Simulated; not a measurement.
Wanted: a large anisotropy of ε∞ with the onset over 2 eV, as computed with an electronic-structure code, LDA, independent particles, without spin-orbit coupling.

Task: Which candidate fits best?
A. TlBr (Pm-3m)
B. TiO2 (I4_1/amd)
C. ZnCu2SnS4 (I-4)
D. TlCl (Pm-3m)
E. RbCl (Fm-3m)

Result: B. TiO2: onset 2.37 eV, n(1550 nm) = 2.71, ε∞ 7.15/6.77; TlCl: onset 1.89 eV, n(1550 nm) = 2.54, ε∞ 6.27; RbCl: onset 4.60 eV, n(1550 nm) = 1.65, ε∞ 2.72; TlBr: onset 1.72 eV, n(1550 nm) = 2.69, ε∞ 7.04; ZnCu2SnS4: onset 0.38 eV, n(1550 nm) = 3.42, ε∞ 12.35/13.02. Onset means α over 10⁴ cm⁻¹ along the first axis, or the direct gap if that lies higher, at a semilocal gap, which is as a rule too small; an indirect gap lets a real crystal absorb weakly lower down.

Wall times in the study that this comes from, which may hold more runs than are used here (cutoff 420 eV), on shared hosts:

| run | level | formula | atoms | k-mesh | dense mesh | hardware | wall time |
| --- | --- | --- | --- | --- | --- | --- | --- |
| SCF and bands | PBE | TiO2 | 6 | 8×8×8 | – | 4 threads of Arm Neoverse V1 | 4.2 s |
| SCF and optical response | LDA | TiO2 | 6 | 8×8×8 | 10×10×10 | 4 threads of AMD EPYC 7R43 (Zen 3) | 62 s |
| SCF and bands | LDA | TlCl | 2 | 6×6×6 | – | 4 threads of Intel Xeon at 2.50GHz (Skylake/Cascade Lake) | 2.6 s |
| SCF and optical response | LDA | TlCl | 2 | 6×6×6 | 6×6×6 | 4 threads of Intel Xeon at 2.50GHz (Skylake/Cascade Lake) | 7.7 s |
| SCF and bands | PBE | RbCl | 2 | 6×6×6 | – | 4 threads of Intel Xeon Platinum 8488C (Sapphire Rapids) | 0.58 s |
| SCF and optical response | LDA | RbCl | 2 | 6×6×6 | 8×8×8 | 4 threads of Intel Xeon Platinum 8488C (Sapphire Rapids) | 3.5 s |
| SCF and bands | PBE | TlBr | 2 | 6×6×6 | – | 4 threads of Arm Neoverse V1 | 1.4 s |
| SCF and optical response | LDA | TlBr | 2 | 6×6×6 | 8×8×8 | 4 threads of Arm Neoverse V1 | 6.1 s |
| SCF and bands | PBE | ZnCu2SnS4 | 8 | 6×6×6 | – | 4 threads of Arm Neoverse V2 | 20 s |
| SCF and optical response | LDA | ZnCu2SnS4 | 8 | 6×6×6 | 6×6×6 | 4 threads of Arm Neoverse V2 | 6.1 min |
